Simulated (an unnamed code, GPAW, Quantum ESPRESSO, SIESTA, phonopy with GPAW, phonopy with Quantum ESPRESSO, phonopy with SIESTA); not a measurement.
**Hf (Hafnium): modes at Γ in several programs**

Wanted: relaxed cell and Γ modes of Hf (Hafnium), from more than one program.

Method: DFT LDA, scalar-relativistic, plane waves, PAW (first level), in the unnamed code.

### Step 1. Starting point

Symmetry: P6_3/mmc, No. 194, hexagonal system. Conventional cell: a = 3.197 Å, b = 3.197 Å, c = 5.058 Å, α = 90.00°, β = 90.00°, γ = 120.00°. Nearest to Hf lie 12 Hf at 3.13 to 3.20 Å.

### Step 2. A first look

A cheap run with smearing and empty bands tells whether the crystal has a gap, which sets the smearing width and the k meshes later on.

Input file input.yaml:

```yaml
crystal:
  lattice:
    - [3.1967, 0.0, 0.0]
    - [-1.59835, 2.76842341, 0.0]
    - [0.0, 0.0, 5.0578]
  atoms:
    - { symbol: Hf, position: [0.33333333, 0.66666667, 0.25] }
    - { symbol: Hf, position: [0.66666667, 0.33333333, 0.75] }
kpoints:
  mp_grid: { grid: [6, 6, 4] }
hamiltonian:
  xc: lda
scf:
  occupations: { method: gaussian, width: 0.1 }
output:
  forces: true
  stress: true
  eigenvalues: true
```

Launch:

```sh
dft run input.yaml --threads 2 --pin off --max-ram 5120MiB --backend cpu --events-out ev --progress --plain --runs-dir out
```

Numbers of over 12 decimals in the logs are rounded to 6 here.

What it wrote:

```text
Engine: dft, x86_64-unknown-linux-gnu
Pseudopotentials: kind: paw
Pseudopotential: Hf, paw, valence charge 26, recommended cutoff 420 eV (normal), Hf.paw
Functional definition: SPW92
  exchange = slater_x
  correlation = pw_c
Crystal: 2 atoms, lattice volume = 44.761 Å³
Basis set: ecut = 420 eV, 881 PW (Γ)
Bands: 32, of which v1, the nominal top of the filled ones, is band 26 counted from 1 (25 counted from 0)
Symmetry: 24 space group operations
Space group: P63/mmc (ITA 194), of the structure as read, at distance tolerance 3.6e-5 Å
k-points: 21 of 144
Non-local potential: Hf, projectors of the file, l = 0: 3, l = 1: 2, l = 2: 2, l = 3: 3
PAW form: soft (Blöchl's): semilocal exchange-correlation on the pseudo side does not see the compensation charge
PAW frozen core: Hf, regenerated for the run's functional, and the local potential with it (the file was generated under x = pbe(κ = 0.804, μ = 0.219515), c = pbe(β = 0.066725))
[...]
E_core_change = 4.914485  (= ΣΔE_core)
  E_smearing   = -0.017425  (= −TS)
  E_closure    = -0.000000  (closes the sum)
  Σ components = -30953.615340   (vs F -30953.615340, Δ=0.00e0)
--- Forces (eV/Å), atoms counted from 1 ---
  atom   1  Hf     0.00000000    -0.00000000     0.00000000
  atom   2  Hf     0.00000000     0.00000000     0.00000000
  max |Σ_I F_I| component: 5.55e-17 eV/Å
--- Stress (GPa, compression-positive) ---
       -7.774587      -0.000000       0.000000
        0.000000      -7.774587       0.000000
        0.000000       0.000000      -7.282175
  P = ⅓ Tr σ = -7.6104 GPa (-76.104 kbar)
--- Band table (eV; the first three rows and the last of 21) ---
  k-point 0: bands = [... 22 lower, 12.2106, 15.8382, 20.3197, 20.6622, 20.6622, 20.9419, 21.4722, 21.4722, ... 2 higher]
  k-point 1: bands = [... 22 lower, 12.7727, 15.4951, 19.7028, 20.4589, 20.4589, 20.4927, 21.0770, 21.0770, ... 2 higher]
  k-point 2: bands = [... 22 lower, 14.1880, 14.1880, 19.6938, 19.6938, 20.5460, 20.5460, 20.5460, 20.5460, ... 2 higher]
  k-point 20: bands = [... 22 lower, 17.7669, 17.7669, 18.1252, 18.1252, 19.3983, 19.3983, 22.0040, 22.0040, ... 2 higher]
[key lines of the parts left out:]
SCF converged after 7 iterations
Free energy (F): -30953.615340 eV
Fermi energy:    19.613960 eV
```

Run time: 1.1 s. Hardware: 2 threads of Intel Xeon Platinum 8259CL at 2.50GHz (Skylake/Cascade Lake), shared host; peak memory 0.36 GiB.

Worked out from the results:

* pressure: -7.610 GPa
* volume per atom: 22.38 Å³
* gap on the k-mesh: 0 eV

No gap opens on this mesh, so smearing is kept; the start stands at -7.6 GPa.

### Step 3. Relaxing the cell and atoms

Harmonic phonons need atoms free of forces, and the cell at zero pressure is wanted, so the reference level first brings cell and atoms to rest.

input.yaml, the sections that differ from step 2:

```yaml
kpoints:
  mp_grid: { grid: [15, 15, 8] }
output:
  forces: true
  stress: true
  eigenvalues: true
  write_density: true
  write_potential: true
  elf: true
  volumetric_format: npy
relax:
  adjacent_minimum: "off"
  f_tol: 0.005
  max_steps: 80
  cell: { stress_tol: 0.05 }
# crystal, hamiltonian, scf: as in step 2
```

What it wrote:

```text
[...]
Crystal: 2 atoms, lattice volume = 44.761 Å³
Basis set: ecut = 420 eV, 881 PW (Γ)
Bands: 32, of which v1, the nominal top of the filled ones, is band 26 counted from 1 (25 counted from 0)
Symmetry: 24 space group operations
[...]
k-points: 135 of 1800
[...]
SCF iter   1: F=—  HF=-30953.641629 eV  |F-HF|=—  |Δ(HF+E_count)|=         —  Δρ=4.31e-3  dr2=3.41e-3  ethr=1.77e-3  ⟨swp⟩=4.5  Hψ=14230  notcnv=0
[...]
SCF iter   7: F=-30953.641564 eV  HF=-30953.641564 eV  |F-HF|=2.79e-9  |Δ(HF+E_count)|=   1.25e-7  Δρ=4.70e-6  dr2=1.07e-8  ethr=9.33e-11  ⟨swp⟩=9.6  Hψ=30577  notcnv=0
SCF 1 converged in 7 iterations: F = -30953.641564 eV  dr2 = 1.07e-8
[...]
relax step   1: F+E_penalty+E_count = -30953.64156372 eV  Δ(F+E_penalty+E_count) = +0.000e0 eV  max|allowed force component| = 1.480e-16 eV/Å  Δτ_max = 0.0000 Å  P = -7.653 GPa  Ω = 44.761 Å³  (7 SCF iters, dr2 threshold 1.00e-7 eV, accepted)
[...]
relax step   2: F+E_penalty+E_count = -30953.61943320 eV  Δ(F+E_penalty+E_count) = +2.213e-2 eV  max|allowed force component| = 1.018e-16 eV/Å  Δτ_max = 0.0000 Å  P = +10.916 GPa  Ω = 38.507 Å³  energy of the carried Pulay correction = +1.309e-3 eV  (7 SCF iters, dr2 threshold 2.00e-7 eV, rejected (line search))
[...]
relax step   4: F+E_penalty+E_count = -30953.72034813 eV  Δ(F+E_penalty+E_count) = -8.307e-4 eV  max|allowed force component| = 2.591e-16 eV/Å  Δτ_max = 0.0000 Å  P = +0.082 GPa  Ω = 41.631 Å³  energy of the carried Pulay correction = +6.314e-4 eV  (4 SCF iters, dr2 threshold 2.00e-7 eV, accepted)
[...]
relax step   6: F+E_penalty+E_count = -30953.71975539 eV  Δ(F+E_penalty+E_count) = +5.960e-4 eV  max|allowed force component| = 1.203e-16 eV/Å  Δτ_max = 0.0000 Å  P = +0.010 GPa  Ω = 41.655 Å³  stress off target by 1.23e-2 GPa  SCF on the basis re-selected at this cell (its energy is not comparable with the rows above)  (6 SCF iters)
basis re-selected at this cell: Δ(F+E_penalty+E_count) = +5.960e-4 eV, ΔP = -0.004 GPa vs the last step (what re-selecting the basis moved, of the pressure what is left beyond the Pulay correction that the steps carried, after the strain that the cell walked since its last selection, with what the two solves' SCF thresholds leave and, on support functions, any second-order correction that the steps lacked; it is no m [...]
SCF converged after 6 iterations
Free energy (F): -30953.719755 eV
[...]
Internal energy: -30953.712093 eV  (E = F + TS)
E sigma→0 (E₀):  -30953.715924 eV
Entropy (-TS):   -0.007663 eV (-3.831 meV/atom)
Fermi energy:    21.182318 eV
[...]
--- Stress (GPa, compression-positive) ---
        0.012323       0.000000       0.000000
        0.000000       0.012323       0.000000
        0.000000       0.000000       0.005596
  P = ⅓ Tr σ = 0.0101 GPa (0.101 kbar)
--- Band table (eV; the first three rows and the last of 135) ---
  k-point 0: bands = [... 22 lower, 13.5881, 17.2253, 22.2093, 22.2882, 22.2882, 22.5919, 23.1805, 23.1805, ... 2 higher]
  k-point 1: bands = [... 22 lower, 13.7454, 17.1738, 21.9489, 22.1974, 22.1974, 22.4596, 23.0502, 23.0502, ... 2 higher]
  k-point 2: bands = [... 22 lower, 14.1982, 16.9542, 21.4514, 22.0676, 22.0676, 22.1084, 22.7454, 22.7454, ... 2 higher]
  k-point 134: bands = [... 22 lower, 19.2407, 19.2407, 19.6352, 19.6352, 21.0916, 21.0916, 23.7487, 23.7487, ... 2 higher]
--- Relaxed structure (5 steps of the walk, 4 accepted, 1 SCFs on fresh bases) ---
  F+E_penalty+E_count = -30953.71975539 eV   max|allowed force component| = 1.203e-16 eV/Å   (the final SCF, on the basis selected at the relaxed cell)
  cell:  # Å, volume = 41.6552 Å³
    - [3.120752, 0.0, 0.0]
    - [-1.560376, 2.702651, 0.0]
    - [0.0, 0.0, 4.938779]
  atoms:
    - { symbol: Hf, position: [0.333333, 0.666667, 0.250000] }
    - { symbol: Hf, position: [0.666667, 0.333333, 0.750000] }
```

It took 29 s on 2 threads; peak memory 0.52 GiB.

Relaxation path:

```csv
step,energy less that of the first step (eV),largest force component (eV/Å),pressure (GPa),volume (Å³)
1,0.0000,0.0000,-7.65,44.76
2,0.0221,0.0000,10.92,38.51
3,-0.0780,0.0000,-0.83,41.95
4,-0.0788,0.0000,0.08,41.63
5,-0.0788,0.0000,0.01,41.66
6*,-0.0782,0.0000,0.01,41.66
```

Relaxation steps marked * repeat the geometry before them on a plane-wave basis chosen anew for their cell, so energy and pressure can jump there. Relaxation step 2 was tried and not accepted.

Forces are held to the 24 operations that the run works with; a distortion that breaks them can't arise in this run.

```
conventional cell, symmetrised  before  after  change
                         a (Å)   3.197  3.121  -2.4 %
                         b (Å)   3.197  3.121  -2.4 %
                         c (Å)   5.058  4.939  -2.4 %
              volume (Å³/atom)   22.38  20.83  -6.9 %
```

The relaxed structure:

```xyz
2
Lattice="3.1208 0.0000 0.0000 -1.5604 2.7027 0.0000 0.0000 0.0000 4.9388" Properties=species:S:1:pos:R:3 pbc="T T T"
Hf    0.0000    1.8018    1.2347
Hf    1.5604    0.9009    3.7041
```

Worked out from the results:

- pressure: 0.01008 GPa
- volume per atom: 20.83 Å³

### Step 4. Tight relaxation

Linear response wants forces and stress near zero, so the relaxation is tightened. Mesh or smearing change with it, which can move the cell a little.

Input file input.yaml:

```yaml
crystal:
  lattice:
    - [3.1207524603, 0.0, 0.0]
    - [-1.5603762302, 2.7026509095, 0.0]
    - [0.0, 0.0, 4.9387787917]
  atoms:
    - { symbol: Hf, position: [0.3333333333, 0.6666666667, 0.25] }
    - { symbol: Hf, position: [0.6666666667, 0.3333333333, 0.75] }
kpoints:
  mp_grid: { grid: [15, 15, 8] }
hamiltonian:
  xc: lda
scf:
  occupations: { method: methfessel_paxton, width: 0.15 }
output:
  forces: true
  stress: true
  eigenvalues: true
relax:
  adjacent_minimum: "off"
  f_tol: 0.001
  max_steps: 60
  cell: { stress_tol: 0.01 }
```

What it wrote:

```text
[...]
Crystal: 2 atoms, lattice volume = 41.655 Å³
Basis set: ecut = 420 eV, 809 PW (Γ)
Bands: 32, of which v1, the nominal top of the filled ones, is band 26 counted from 1 (25 counted from 0)
Symmetry: 24 space group operations
[...]
k-points: 135 of 1800
[...]
SCF iter   1: F=—  HF=-30953.715649 eV  |F-HF|=—  |Δ(HF+E_count)|=         —  Δρ=4.40e-3  dr2=2.35e-3  ethr=1.77e-3  ⟨swp⟩=4.2  Hψ=14115  notcnv=0
[...]
SCF iter   6: F=-30953.715560 eV  HF=-30953.715560 eV  |F-HF|=1.34e-8  |Δ(HF+E_count)|=   8.60e-8  S|Δr|=    0.00e0  Δρ=9.38e-6  dr2=2.49e-8  ethr=1.92e-10  ⟨swp⟩=7.6  Hψ=20992  notcnv=0
SCF 1 converged in 6 iterations: F = -30953.715560 eV  dr2 = 2.49e-8
[...]
relax step   1: F+E_penalty+E_count = -30953.71555990 eV  Δ(F+E_penalty+E_count) = +0.000e0 eV  max|allowed force component| = 1.480e-16 eV/Å  Δτ_max = 0.0000 Å  P = +0.021 GPa  Ω = 41.655 Å³  (6 SCF iters, dr2 threshold 1.00e-7 eV, accepted)
[...]
relax step   2: F+E_penalty+E_count = -30953.71555806 eV  Δ(F+E_penalty+E_count) = +1.847e-6 eV  max|allowed force component| = 3.701e-17 eV/Å  Δτ_max = 0.0000 Å  P = -0.033 GPa  Ω = 41.675 Å³  energy of the carried Pulay correction = -4.492e-6 eV  (4 SCF iters, dr2 threshold 5.04e-9 eV, accepted)
[...]
relax step   4: F+E_penalty+E_count = -30953.71556279 eV  Δ(F+E_penalty+E_count) = -4.804e-7 eV  max|allowed force component| = 1.665e-16 eV/Å  Δτ_max = 0.0000 Å  P = +0.003 GPa  Ω = 41.663 Å³  stress off target by 4.87e-3 GPa  SCF on the basis re-selected at this cell (its energy is not comparable with the rows above)  (6 SCF iters)
basis re-selected at this cell: Δ(F+E_penalty+E_count) = -4.804e-7 eV, ΔP = +0.000 GPa vs the last step (what re-selecting the basis moved, of the pressure what is left beyond the Pulay correction that the steps carried, after the strain that the cell walked since its last selection, with what the two solves' SCF thresholds leave and, on support functions, any second-order correction that the steps lacked; it is no m [...]
SCF converged after 6 iterations
Stability not checked: this state was not tested for a lower state beside it, because cold or Methfessel-Paxton smearing, or corrected tetrahedra, fill the levels in a way that the test cannot read (fill_not_monotonic; see scf.lower_state_search)
Free energy (F): -30953.715563 eV
[...]
Internal energy: -30953.717328 eV  (E = F + TS)
E sigma→0 (E₀):  -30953.716004 eV
Entropy (-TS):   0.001766 eV (0.883 meV/atom)
Fermi energy:    21.185962 eV
[...]
--- Stress (GPa, compression-positive) ---
        0.002065       0.000000       0.000000
        0.000000       0.002065       0.000000
        0.000000       0.000000       0.004872
  P = ⅓ Tr σ = 0.0030 GPa (0.030 kbar)
--- Band table (eV; the first three rows and the last of 135) ---
  k-point 0: bands = [... 22 lower, 13.5846, 17.2233, 22.2094, 22.2827, 22.2827, 22.5932, 23.1765, 23.1765, ... 2 higher]
  k-point 1: bands = [... 22 lower, 13.7421, 17.1719, 21.9484, 22.1912, 22.1912, 22.4608, 23.0457, 23.0457, ... 2 higher]
  k-point 2: bands = [... 22 lower, 14.1952, 16.9527, 21.4499, 22.0607, 22.0607, 22.1089, 22.7399, 22.7399, ... 2 higher]
  k-point 134: bands = [... 22 lower, 19.2359, 19.2359, 19.6304, 19.6304, 21.0876, 21.0876, 23.7455, 23.7455, ... 2 higher]
--- Relaxed structure (3 steps of the walk, 3 accepted, 1 SCFs on fresh bases) ---
[...]
cell:  # Å, volume = 41.6625 Å³
    - [3.121568, 2.8875097795282704e-11, 0.0]
    - [-1.560784, 2.703357, 0.0]
    - [0.0, 0.0, 4.937072]
  atoms:
    - { symbol: Hf, position: [0.333333, 0.666667, 0.25] }
    - { symbol: Hf, position: [0.666667, 0.333333, 0.750000] }
```

It took 16 s on 2 threads; peak memory 0.5 GiB; 31 s of CPU time.

Little changed from the start: no atom moved by 0.005 Å and no cell edge by 0.1 %.

Numbers from this step:

```
pressure : 0.003001 GPa
```

The pressure is down to 0.003 GPa, small enough for phonons.

### Step 5. Linear response in the unnamed code

Linear response needs no supercell and no finite shift, so it serves as the reference.

Input file input.yaml:

```yaml
crystal:
  lattice:
    - [3.121567847, 0.0, 0.0]
    - [-1.5607839235, 2.7033570552, 0.0]
    - [0.0, 0.0, 4.9370719104]
  atoms:
    - { symbol: Hf, position: [0.3333333333, 0.6666666667, 0.25] }
    - { symbol: Hf, position: [0.6666666667, 0.3333333333, 0.75] }
kpoints:
  mp_grid: { grid: [15, 15, 8] }
hamiltonian:
  xc: lda
scf:
  occupations: { method: fermi_dirac, width: 0.1 }
output:
  eigenvalues: true
phonons:
  method: dfpt
```

What it wrote:

```text
zone centre: on kpoints.mp_grid the ground state, and the responses unless they are solved on pairs of k-points, stand on 320 of the mesh's 1800 k-points, reduced under 4 symmetry operations, with k and −k counted as one. Each operation leaves every solved displacement unchanged or reverses it
[...]
Crystal: 2 atoms, lattice volume = 41.663 Å³
Basis set: ecut = 420 eV, 809 PW (Γ), exchange–correlation on 48×48×72 points (8 copies of the dense FFT grid, shifted against one another)
Bands: 32, of which v1, the nominal top of the filled ones, is band 26 counted from 1 (25 counted from 0)
Symmetry: 24 space group operations
k-points: 320 of 1800 (irreducible under 4 space group operations, time reversal used)
[...]
SCF iter   1: F=—  HF=-30953.742774 eV  |F-HF|=—  |Δ(HF+E_count)|=         —  Δρ=4.32e-3  dr2=2.30e-3  ethr=1.77e-3  ⟨swp⟩=4.5  Hψ=33823  notcnv=0
[...]
SCF iter   9: F=-30953.742735 eV  HF=-30953.742735 eV  |F-HF|=3.64e-12  |Δ(HF+E_count)|=  1.71e-10  Δρ=1.11e-7  dr2=5.71e-12  ethr=1.00e-12  ⟨swp⟩=5.0  Hψ=56400  notcnv=0
SCF 1 converged in 9 iterations: F = -30953.742735 eV  dr2 = 5.71e-12
[...]
DFPT response loops at Γ: preconditioner auto → Kerker (q_TF=auto, 2.831 Å⁻¹) (partly filled bands, converged f_vac=0.000); β = 1.00, the filter's whole step (`scf.mixing.beta` (0.50) is not read by the response loops under this deck's `scf.mixing.preconditioner`; to damp them name `kerker` or `kerker_dos`, under which they read `scf.mixing.beta`, and type it under 1.00, their step now; both keys bind the ground state too); Broyden in place of MSR1
SCF converged after 9 iterations
Free energy (F): -30953.742735 eV
[...]
Internal energy: -30953.686874 eV  (E = F + TS)
E sigma→0 (E₀):  -30953.714805 eV
Entropy (-TS):   -0.055861 eV (-27.931 meV/atom)
Fermi energy:    21.148032 eV
[...]
--- Band table (eV; the first three rows and the last of 320) ---
  k-point 0: bands = [... 22 lower, 13.5844, 17.2213, 22.2122, 22.2814, 22.2814, 22.5970, 23.1749, 23.1749, ... 2 higher]
  k-point 1: bands = [... 22 lower, 13.7419, 17.1700, 21.9514, 22.1903, 22.1903, 22.4644, 23.0443, 23.0443, ... 2 higher]
  k-point 2: bands = [... 22 lower, 14.1949, 16.9508, 21.4532, 22.0602, 22.0602, 22.1123, 22.7390, 22.7390, ... 2 higher]
  k-point 319: bands = [... 22 lower, 18.1532, 18.1532, 20.3563, 20.3563, 21.1529, 21.1529, 23.4280, 23.4280, ... 2 higher]
--- Phonons (Γ-DFPT): 2 representative perturbations + reference, on 320 of 1800 k-points (Σ response iterations 6) ---
  k mesh reduced under 4 symmetry operations, with k and −k counted as one. Each operation leaves every solved displacement unchanged or reverses it
  ASR residual: 4.561e-4 → 0.000e0 eV/Å²; symmetrization residual: 4.476e-12 eV/Å²
  ASR residual per site (eV/Å²): 4.56e-4 4.56e-4
  Γ frequencies (cm⁻¹): 0.00 0.00 0.00 69.58 69.58 117.88
  non-analytic LO–TO correction: not included (Born effective charges unavailable; polar crystals: no LO–TO splitting at Γ)
```

It took 58 s on 2 threads; peak memory 1.5 GiB.

Numbers from this step:

```
sum-rule residual before enforcement             : 4.56e-4 eV/Å²
highest optical zone-centre mode (no LO-TO term) : 117.9 cm⁻¹
lowest optical zone-centre mode                  : 69.58 cm⁻¹
```

No LO-TO term; unit eigenvectors of the mass-weighted matrix. Modes at Γ:

```
mode  frequency (cm⁻¹)
   1               0.0
   2               0.0
   3               0.0
   4              69.6
   5              69.6
   6             117.9
```

Displacements in mode 4 (69.6 cm⁻¹), the largest set to 1:
```
Hf1  0.00 -1.00  0.00
Hf2  0.00  1.00  0.00
```

Displacements in mode 6 (117.9 cm⁻¹), the largest set to 1:
```
Hf1  0.00  0.00  1.00
Hf2  0.00  0.00 -1.00
```

The lowest optical mode at Γ lies at 70 cm⁻¹.

### Step 6. Displaced cells, Quantum ESPRESSO LDA

At the zone centre all cells move alike, so single atoms of the unit cell are moved, by 0.01 Å along the few directions that symmetry leaves unlike. Plane waves with JTH PAW potentials: the basis doesn't move with the atoms and converges with the cutoff.

This step: DFT LDA, scalar-relativistic, plane waves, JTH PAW pseudopotentials (Quantum ESPRESSO 7.5).

Input file forces.py:

```python
import os
import numpy as np
from ase.io import read, write
from ase.calculators.espresso import Espresso, EspressoProfile
from glob import glob

def calculator(label):
    return Espresso(profile=EspressoProfile(command='mpirun -n 2 pw.x -nk 2', pseudo_dir=os.path.abspath('pseudo')), directory=label,
                    pseudopotentials={'Hf': 'Hf.upf'}, kpts=(15, 15, 8),
                    input_data=dict(ecutwfc=40.0, ecutrho=200.0, occupations='smearing', smearing='fd', degauss=0.00735, conv_thr=1e-10,
                                    mixing_beta=0.7, electron_maxstep=200, tprnfor=True, tstress=False))

forces = []
for name in sorted(glob('POSCAR-*')):
    atoms = read(name, format='vasp')
    atoms.calc = calculator(name.replace('POSCAR', 'disp'))
    forces.append(atoms.get_forces())
    print(name, 'energy', round(atoms.get_potential_energy(), 6), 'eV  largest force', round(float(abs(forces[-1]).max()), 5), 'eV/A', flush=True)
np.save('forces.npy', np.array(forces))
```

Input file POSCAR:

```
Hf
 1.0000000000000000
     3.1215678470304131    0.0000000000288751    0.0000000000000000
    -1.5607839235402132    2.7033570551505965    0.0000000000000000
     0.0000000000000000    0.0000000000000000    4.9370719104091298
 Hf 
   2
Direct
  0.3333333333333335  0.6666666666666667  0.2500000000000000
  0.6666666666666669  0.3333333333333334  0.7500000000000002
```

Input file displace.py:

```python
import phonopy
from phonopy.interface.calculator import read_crystal_structure, write_supercells_with_displacements

cell, info = read_crystal_structure('POSCAR', interface_mode='vasp')
ph = phonopy.Phonopy(cell, supercell_matrix=[1, 1, 1], primitive_matrix='P')
ph.generate_displacements(distance=0.01)
write_supercells_with_displacements('vasp', ph.supercell, ph.supercells_with_displacements)
ph.save('phonopy_disp.yaml')
print(len(ph.supercells_with_displacements), 'displaced supercells of', len(ph.supercell), 'atoms')
```

Launch:

```sh
python displace.py
python forces.py
```

What it wrote:

```text
POSCAR-001 energy -18455.478269 eV  largest force 0.03779 eV/A
```

The largest force component is 0.038 eV/Å.

[end of part 1 of 3]

[Host names and launcher messages were left out of these logs when they were recorded.]

[Logs are printed without paths, hosts, clocks, repeated set-up lines and the standing remarks that a program may print on its own settings, such as how far it seeks lower states.]

[Hosts, paths, dates, database ids (printed as entryN), source tags and the programs' standing remarks are cut or masked in the printed files.]
